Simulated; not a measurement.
# Optical spectrum of SnPbSe2 (model structure), level by level

How far do the settings move the optical read-outs of SnPbSe2 (model structure)? The cell was made here by substitution or stacking, whether or not such a phase is known.

Method: DFT, PBE, plane-wave PAW, default files, scalar-relativistic, independent-particle optical response without local fields.

Report form: the programs' logs are mostly left out.

**1. The starting structure**

The cell holds 4 atoms: 1 Pb, 1 Sn and 2 Se. Cell: a = 4.896 Å, b = 4.145 Å, c = 29.892 Å, α = 90.0°, β = 90.0°, γ = 90.0°. All Ge replaced by Pb in a single layer of SnGeSe2. Vacuum lies along c. The height across the vacuum is the one that the program set for its solve, not the one typed.

As a file:

```cif
data_structure
_symmetry_space_group_name_H-M 'P 1'
_symmetry_Int_Tables_number 1
_cell_length_a 4.8964
_cell_length_b 4.1453
_cell_length_c 29.8923
_cell_angle_alpha 90.000
_cell_angle_beta 90.000
_cell_angle_gamma 90.000
_cell_volume 606.72
loop_
_atom_site_label
_atom_site_type_symbol
_atom_site_fract_x
_atom_site_fract_y
_atom_site_fract_z
_atom_site_occupancy
Pb1 Pb 0.48899 0.50000 0.36725 1
Sn2 Sn 0.00000 0.00000 0.26534 1
Se3 Se 0.13242 0.00000 0.36082 1
Se4 Se 0.60198 0.50000 0.28039 1
```

**2. Relaxation**

The structure was built or cut out here, so it is relaxed before any spectrum is computed.

This step: DFT, PBE, plane-wave PAW, default files, scalar-relativistic, relaxation.

Input file input.yaml:

```yaml
crystal:
  lattice:
    - [4.89636634, 0.0, 0.0]
    - [0.0, 4.14531651, 0.0]
    - [0.0, 0.0, 18.90971978]
  atoms:
    - { symbol: Pb, position: [0.48898564, 0.5, 0.58054502] }
    - { symbol: Sn, position: [0.0, 0.0, 0.41945498] }
    - { symbol: Se, position: [0.13241914, 0.0, 0.57037869] }
    - { symbol: Se, position: [0.6019789, 0.5, 0.44323649] }
  periodic: [true, true, false]
kpoints:
  mp_grid: { grid: [6, 7, 1] }
scf:
  occupations: { method: fermi_dirac, width: 0.05 }
hamiltonian:
  xc: pbe
  pseudopotentials: { kind: paw }
output:
  forces: true
  stress: true
relax:
  f_tol: 0.02
  max_steps: 50
  cell: {}
```

Command:

```sh
> dft run input.yaml --threads 4 --pin off --max-ram 8192MiB --backend cpu --events-out ev --progress --plain --runs-dir out
```

Wall time 45 s (4 threads of Intel Xeon 6975P-C (Granite Rapids), shared host); peak memory 1.1 GiB; 2.8 min of CPU time.

With the open boundary the program solves in a cell lengthened to 29.9 Å along the normal; volumes below are of that cell.

Step by step:

```csv
step,energy less that of the first step (eV),largest force component (eV/Å),volume (Å³)
1,0.0000,1.4674,606.72
2,-0.2960,0.6975,607.01
3,-0.3783,0.1717,606.15
4,-0.3993,0.1040,601.26
5,-0.4206,0.1724,591.77
6,-0.4427,0.1926,572.86
7,-0.4419,0.1835,577.62
8,-0.4582,0.0244,577.45
9,-0.4585,0.0155,573.73
10,-0.4587,0.0033,574.89
11*,-0.4583,0.0033,574.89
```

Relaxation steps marked * repeat the geometry before them on a plane-wave basis chosen anew for their cell, so energy and pressure can jump there. Relaxation step 7 was tried and not accepted.

Forces are held to the 2 operations that the run works with; a distortion that breaks them can't arise in this run.

```csv
cell as run,before,after,change
a (Å),4.896,4.422,-9.7 %
b (Å),4.145,4.349,+4.9 %
```

The atoms that moved most (Å, along periodic axes as changes of fractional coordinates times the final cell, across vacuum about the mean position):

```csv
atom,dx,dy,dz,length
Se3,-0.277,0.000,0.101,0.295
Se4,-0.084,0.000,-0.261,0.274
Pb1,0.253,0.000,-0.059,0.260
Sn2,0.108,0.000,0.219,0.244
```

The relaxation ends with a largest force component of 0.0033 eV/Å.

**3. Spectrum**

The spectrum is a sum over vertical transitions between filled and empty bands at the fixed density, so many empty bands are needed.

This step: DFT, PBE, plane-wave PAW, default files, scalar-relativistic, independent-particle optical response without local fields.

Input file input.yaml:

```yaml
crystal:
  lattice:
    - [4.4219654778, 0.0, 0.0]
    - [0.0, 4.3492158504, 0.0]
    - [0.0, 0.0, 29.8923350315]
  atoms:
    - { symbol: Pb, position: [0.5462503405, 0.5, 0.3652667928] }
    - { symbol: Sn, position: [0.0243251871, 0.0, 0.2726846687] }
    - { symbol: Se, position: [0.0697162839, 0.0, 0.3642026929] }
    - { symbol: Se, position: [0.5830918686, 0.5, 0.2716472652] }
  periodic: [true, true, false]
kpoints:
  mp_grid: { grid: [6, 6, 1] }
scf:
  occupations: { method: fixed }
hamiltonian:
  xc: pbe
  pseudopotentials: { kind: paw }
output:
  optics:
    e_range: [0, 20]
    de: 0.05
    sigma: 0.15
    nscf_kmesh: { grid: [12, 12, 1] }
    bands: { spectra_wanted_up_to: 20 }
```

Wall time 4.5 min (4 threads); peak memory 4.6 GiB.

This step gave:

```
static polarisability along x                         : 9.805 Å
onset (0.5 % absorbance, or the direct gap if higher) : 1.080 eV
strongest absorbance peak                             : 2.671 eV
peak absorbance                                       : 23.00 %
least direct gap on the mesh                          : 1.080 eV
bands summed                                          : 203
spectra valid up to                                   : 28.85 eV
program's estimate of the k-sum error in Im epsilon   : 0.04 %
electrons in the f-sum                                : 33.79
```

The absorbance of the free sheet has structure finer than the step of the table below, so its rows give means over 1 eV, whole bins alone (the curve runs from 0 to 20 eV). Peaks (eV: height): E ∥ x 2.6: 23.0, 7.9: 11.2; E ∥ y 2.6: 21.7, 7.9: 9.98.

The absorbance of the free sheet by photon energy; means over each step:

```csv
photon energy (eV),E ∥ x (%),E ∥ y (%)
1,1.86,1.77
2,14.8,16.0
3,18.2,17.6
4,8.70,8.61
5,5.73,5.80
6,4.68,5.35
7,6.38,6.59
8,9.06,8.32
9,5.79,5.80
10,5.00,4.80
11,4.58,4.35
12,3.51,3.57
13,2.65,2.52
14,2.03,1.99
15,1.78,1.74
16,1.70,1.71
17,1.70,1.69
18,1.89,1.93
19,2.26,2.29
```

**4. Spin-orbit coupling**

Spin-orbit coupling splits p, d and f bands, most on heavy atoms, and doubles the states to solve for.

This step: DFT, PBE, plane-wave PAW, default files, with spin-orbit coupling, independent-particle optical response without local fields.

Changes to input.yaml since step 3:

```diff
@@ -17,3 +17,6 @@
   xc: pbe
-  pseudopotentials: { kind: paw }
+  pseudopotentials: { kind: paw_fr }
+magnetization:
+  noncollinear: true
+  spin_orbit: true
 output:
```

Wall time 23 min (4 threads); peak memory 7.2 GiB.

This step gave:

- static polarisability along x: 11.81 Å
- least direct gap on the mesh: 0.8126 eV
- bands summed: 296
- spectra valid up to: 22.84 eV
- electrons in the f-sum: 29.00

The sum runs over mesh points 0.12 Å⁻¹ apart with no interpolation, so peaks are partly noise of the mesh and static values carry its error.

The runs together, line E ∥ x. The absorbance of the free sheet, E ∥ x by photon energy; read off at these points:

```csv
photon energy (eV),base run (%),spin-orbit coupling (%)
0.00,0,0
0.50,0,0.00715
1.00,0.928,3.11
1.50,4.85,8.53
2.00,18.1,18.9
2.25,19.8,22.1
2.50,21.4,15.4
2.65,23.0,16.2
3.00,16.8,14.0
3.50,12.1,12.8
4.00,8.45,7.29
4.50,6.72,7.77
5.00,6.22,5.51
5.50,3.99,4.86
6.00,4.20,4.30
6.50,6.49,7.04
7.00,5.18,5.57
7.50,7.78,8.12
7.90,11.2,11.4
8.00,10.8,11.0
8.50,6.61,6.49
9.00,5.53,7.24
9.50,5.99,4.51
10.00,4.67,4.84
10.50,5.06,4.71
11.00,4.62,4.50
11.50,3.82,4.05
12.00,3.81,3.74
12.50,2.89,3.01
13.00,2.49,2.86
13.50,2.31,2.14
14.00,2.06,2.23
14.50,1.78,1.95
15.00,1.72,1.77
15.50,1.79,1.98
16.00,1.58,1.70
16.50,1.80,1.97
17.00,1.85,2.40
17.50,1.55,1.91
18.00,1.59,2.12
18.50,2.67,1.77
19.00,2.34,1.98
19.50,2.17,2.76
20.00,2.11,1.96
```

The static polarisability goes from 9.81 to 11.8 Å and the least direct gap goes from 1.08 to 0.813 eV, at 5.1 times the base run's time.

**5. Settings drawn wide**

The geometry of step 3 again, with the search for a lower state and the dispersion term changed.

A run with unusual but legal settings.

This step: DFT, PBE, plane-wave PAW, default files, scalar-relativistic, independent-particle optical response without local fields.

Changes to input.yaml since step 4:

```diff
@@ -15,8 +15,7 @@
   occupations: { method: fixed }
+  lower_state_search: light
 hamiltonian:
   xc: pbe
-  pseudopotentials: { kind: paw_fr }
-magnetization:
-  noncollinear: true
-  spin_orbit: true
+  pseudopotentials: { kind: paw }
+  dispersion: d4
 output:
```

It took 4.4 min on 4 threads; peak memory 4.6 GiB.

Read-outs, printed or worked out from the files:

| Property | Result |
| --- | --- |
| static polarisability along x | 9.805 Å |
| least direct gap on the mesh | 1.080 eV |
| bands summed | 203 |
| spectra valid up to | 28.85 eV |
| electrons in the f-sum | 33.79 |

The runs together, line E ∥ x. Table of absorbance of the free sheet, E ∥ x by photon energy; read off at these points:

```csv
photon energy (eV),base run (%),settings drawn wide (%)
0.50,0,0
1.00,0.928,0.928
1.50,4.85,4.85
2.00,18.1,18.1
2.50,21.4,21.4
2.65,23.0,23.0
3.00,16.8,16.8
3.50,12.1,12.1
4.00,8.45,8.45
4.50,6.72,6.72
5.00,6.22,6.22
5.50,3.99,3.99
6.00,4.20,4.20
6.50,6.49,6.49
7.00,5.18,5.18
7.50,7.78,7.78
7.90,11.2,11.2
8.00,10.8,10.8
8.50,6.61,6.61
9.00,5.53,5.53
9.50,5.99,5.99
10.00,4.67,4.67
10.50,5.06,5.06
11.00,4.62,4.62
11.50,3.82,3.82
12.00,3.81,3.81
12.50,2.89,2.89
13.00,2.49,2.49
13.50,2.31,2.31
14.00,2.06,2.06
14.50,1.78,1.78
15.00,1.72,1.72
15.50,1.79,1.79
16.00,1.58,1.58
16.50,1.80,1.80
17.00,1.85,1.85
17.50,1.55,1.55
18.00,1.59,1.59
18.50,2.67,2.67
19.00,2.34,2.34
19.50,2.17,2.17
20.00,2.11,2.11
```

The static polarisability stays at 9.81 Å, the least direct gap stays at 1.08 eV, the onset stays at 1.08 eV and the strongest peak stays at 2.67 eV, at about the same cost.

**6. A changed input**

In this try the input is made faulty on purpose, to show what that does.

Changes to input.yaml since step 5:

```diff
@@ -15,3 +15,3 @@
   occupations: { method: fixed }
-  lower_state_search: light
+  max_iter: 60
 hamiltonian:
@@ -19,3 +19,2 @@
   pseudopotentials: { kind: paw }
-  dispersion: d4
 output:
@@ -27 +26,2 @@
     bands: { spectra_wanted_up_to: 20 }
+    scheme: cold
```

The job ended after 0.02 s (4 threads; peak memory 0.03 GiB).

The run ended with an error.

The fault put into the input: cold smearing asked as the line shape (output.optics.scheme = "cold").

The base run's input doesn't have this fault.

**7. Biaxial strain, x -4.0 %, y -4.0 %**

Deforming the cell changes overlaps and with them gaps and oscillator strengths.

Changes to input.yaml since step 6:

```diff
@@ -2,4 +2,4 @@
   lattice:
-    - [4.4219654778, 0.0, 0.0]
-    - [0.0, 4.3492158504, 0.0]
+    - [4.2450868587, 0.0, 0.0]
+    - [0.0, 4.1752472164, 0.0]
     - [0.0, 0.0, 29.8923350315]
@@ -12,6 +12,5 @@
 kpoints:
-  mp_grid: { grid: [6, 6, 1] }
+  mp_grid: { grid: [6, 7, 1] }
 scf:
   occupations: { method: fixed }
-  max_iter: 60
 hamiltonian:
@@ -26,2 +25 @@
     bands: { spectra_wanted_up_to: 20 }
-    scheme: cold
```

It took 3.9 min on 4 threads; peak memory 4.2 GiB.

Numbers from this step:

- static polarisability along x: 12.06 Å
- onset (0.5 % absorbance, or the direct gap if higher): 0.8859 eV
- strongest absorbance peak: 2.621 eV
- peak absorbance: 24.81 %
- least direct gap on the mesh: 0.8859 eV
- bands summed: 195
- spectra valid up to: 29.00 eV
- program's estimate of the k-sum error in Im epsilon: 0.05 %
- electrons in the f-sum: 34.04

The atoms keep their fractional positions in the strained cell; they aren't relaxed.

The runs together, line E ∥ x. The absorbance of the free sheet, E ∥ x by photon energy; read off at these points:

```csv
photon energy (eV),base run (%),"biaxial strain, x -4.0 %, y -4.0 % (%)"
0.50,0,6.8e-4
1.00,0.928,3.64
1.50,4.85,5.56
2.00,18.1,16.5
2.50,21.4,23.8
2.60,22.5,24.8
2.65,23.0,24.8
3.00,16.8,18.2
3.50,12.1,13.0
4.00,8.45,10.2
4.50,6.72,7.98
5.00,6.22,7.60
5.50,3.99,5.92
6.00,4.20,4.44
6.50,6.49,8.60
7.00,5.18,6.77
7.50,7.78,7.53
7.90,11.2,8.83
8.00,10.8,9.84
8.50,6.61,8.11
9.00,5.53,5.97
9.50,5.99,4.69
10.00,4.67,4.88
10.50,5.06,4.32
11.00,4.62,4.12
11.50,3.82,4.00
12.00,3.81,3.35
12.50,2.89,3.17
13.00,2.49,2.73
13.50,2.31,2.19
14.00,2.06,2.10
14.50,1.78,1.83
15.00,1.72,1.75
15.50,1.79,1.58
16.00,1.58,1.55
16.50,1.80,1.50
17.00,1.85,1.47
17.50,1.55,1.45
18.00,1.59,1.79
18.50,2.67,2.34
19.00,2.34,2.66
19.50,2.17,2.21
20.00,2.11,2.21
```

The static polarisability goes from 9.81 to 12.1 Å, the least direct gap goes from 1.08 to 0.886 eV, the onset goes from 1.08 to 0.886 eV and the strongest peak goes from 2.67 to 2.62 eV, at about the same cost.

**8. Line width, 0.03 eV**

Only the lines' width or shape changes, not the transitions.

Changes to input.yaml since step 7:

```diff
@@ -2,4 +2,4 @@
   lattice:
-    - [4.2450868587, 0.0, 0.0]
-    - [0.0, 4.1752472164, 0.0]
+    - [4.4219654778, 0.0, 0.0]
+    - [0.0, 4.3492158504, 0.0]
     - [0.0, 0.0, 29.8923350315]
@@ -12,3 +12,3 @@
 kpoints:
-  mp_grid: { grid: [6, 7, 1] }
+  mp_grid: { grid: [6, 6, 1] }
 scf:
@@ -22,3 +22,3 @@
     de: 0.05
-    sigma: 0.15
+    sigma: 0.03
     nscf_kmesh: { grid: [12, 12, 1] }
```

Run time: 4.3 min. Hardware: 4 threads; peak memory 4.4 GiB.

This step gave:

```
static polarisability along x                         : 9.781 Å
onset (0.5 % absorbance, or the direct gap if higher) : 1.080 eV
strongest absorbance peak                             : 2.700 eV
peak absorbance                                       : 27.00 %
least direct gap on the mesh                          : 1.080 eV
bands summed                                          : 198
spectra valid up to                                   : 28.71 eV
program's estimate of the k-sum error in Im epsilon   : 0.13 %
electrons in the f-sum                                : 33.32
```

The absorbance of the free sheet, E ∥ x has structure finer than the step of the table below, so its rows give means over 0.5 eV, whole bins alone (the curve runs from 0 to 20 eV). Peaks (eV: height): base run 2.65: 23.0, 7.90: 11.2; line width, 0.03 eV 1.95: 25.4, 2.30: 23.9, 2.70: 27.0, 3.15: 19.8, 6.40: 7.93, 7.95: 12.4.

The runs together, line E ∥ x. The absorbance of the free sheet, E ∥ x by photon energy; means over each step:

```csv
photon energy (eV),base run (%),"line width, 0.03 eV (%)"
0.5,2.5e-4,0
1.0,1.43,1.42
1.5,5.19,4.88
2.0,16.3,16.1
2.5,21.6,22.1
3.0,18.0,17.8
3.5,12.4,12.1
4.0,8.52,8.52
4.5,6.74,6.71
5.0,5.98,5.99
5.5,4.11,4.04
6.0,4.34,4.24
6.5,6.37,6.46
7.0,5.75,5.61
7.5,8.08,8.02
8.0,10.3,10.6
8.5,6.79,6.65
9.0,5.57,5.49
9.5,5.70,5.77
10.0,4.76,4.72
10.5,4.94,5.00
11.0,4.60,4.59
11.5,3.82,3.77
12.0,3.66,3.69
12.5,3.05,3.00
13.0,2.63,2.65
13.5,2.30,2.31
14.0,2.05,2.05
14.5,1.78,1.77
15.0,1.76,1.76
15.5,1.79,1.81
16.0,1.64,1.62
16.5,1.77,1.77
17.0,1.75,1.76
17.5,1.54,1.54
18.0,1.70,1.63
18.5,2.44,2.52
19.0,2.24,2.23
19.5,2.19,2.17
```

The static polarisability goes from 9.81 to 9.78 Å, the least direct gap stays at 1.08 eV, the onset stays at 1.08 eV and the strongest peak goes from 2.67 to 2.70 eV, at about the same cost.

**9. Cost and result**

Missteps, static runs and runs along another axis are left out of this table.

Times are for 4 threads of Intel Xeon 6975P-C (Granite Rapids), shared host. Results by setting:

```csv
no.,run,static polarisability along x (Å),least direct gap on the mesh (eV),time,memory (GiB)
1,spectrum,9.805,1.080,4.5 min,4.6
2,spin-orbit coupling (k not converged),11.81,0.8126,23 min,7.2
3,settings drawn wide,9.805,1.080,4.4 min,4.6
4,"biaxial strain, x -4.0 %, y -4.0 %",12.06,0.8859,3.9 min,4.2
5,"line width, 0.03 eV",9.781,1.080,4.3 min,4.4
```

**10. Outcome**

```yaml
static_polarisability_along_x: 9.81 Å
onset_0p5_absorbance_or_the_direct_gap_if_higher: 1.08 eV
strongest_absorbance_peak: 2.67 eV
peak_absorbance: 23.0 %
```

What this shows: The static polarisability, missteps apart, moves most in “biaxial strain, x -4.0 %, y -4.0 %” (+23 %) and “spin-orbit coupling” (+20 %). It changes by under 1 % in “line width, 0.03 eV” and “settings drawn wide”. Lines 0.15 eV wide carry a tail of absorption under the direct gap, past the threshold already at 0.95 eV. Across the runs of step 9 the static polarisability along x runs from 9.78 Å (line width, 0.03 eV) to 12.1 Å (biaxial strain, x -4.0 %, y -4.0 %), while the wall time spans a factor of 5.8. Excitons and phonon-assisted transitions are missing, and so are local fields; PBE gaps are as a rule too small, which pulls the onset down and the polarisability up, while the missing spin-orbit coupling works the other way with such heavy atoms. In the base run ε includes the program's bounded estimate of what the bands above those summed add. Spin-orbit coupling is left out of the base run although heavy atoms are present. In the base run the cell is 29.9 Å high, and the in-plane polarisability is (ε − 1) times that height over 4π; a run in another cell uses its own height.

[Logs are printed without paths, hosts, clocks, repeated set-up lines and the standing remarks that a program may print on its own settings, such as how far it seeks lower states.]

[Hosts, paths, dates, database ids (printed as entryN), source tags and the programs' standing remarks are cut or masked in the printed files.]
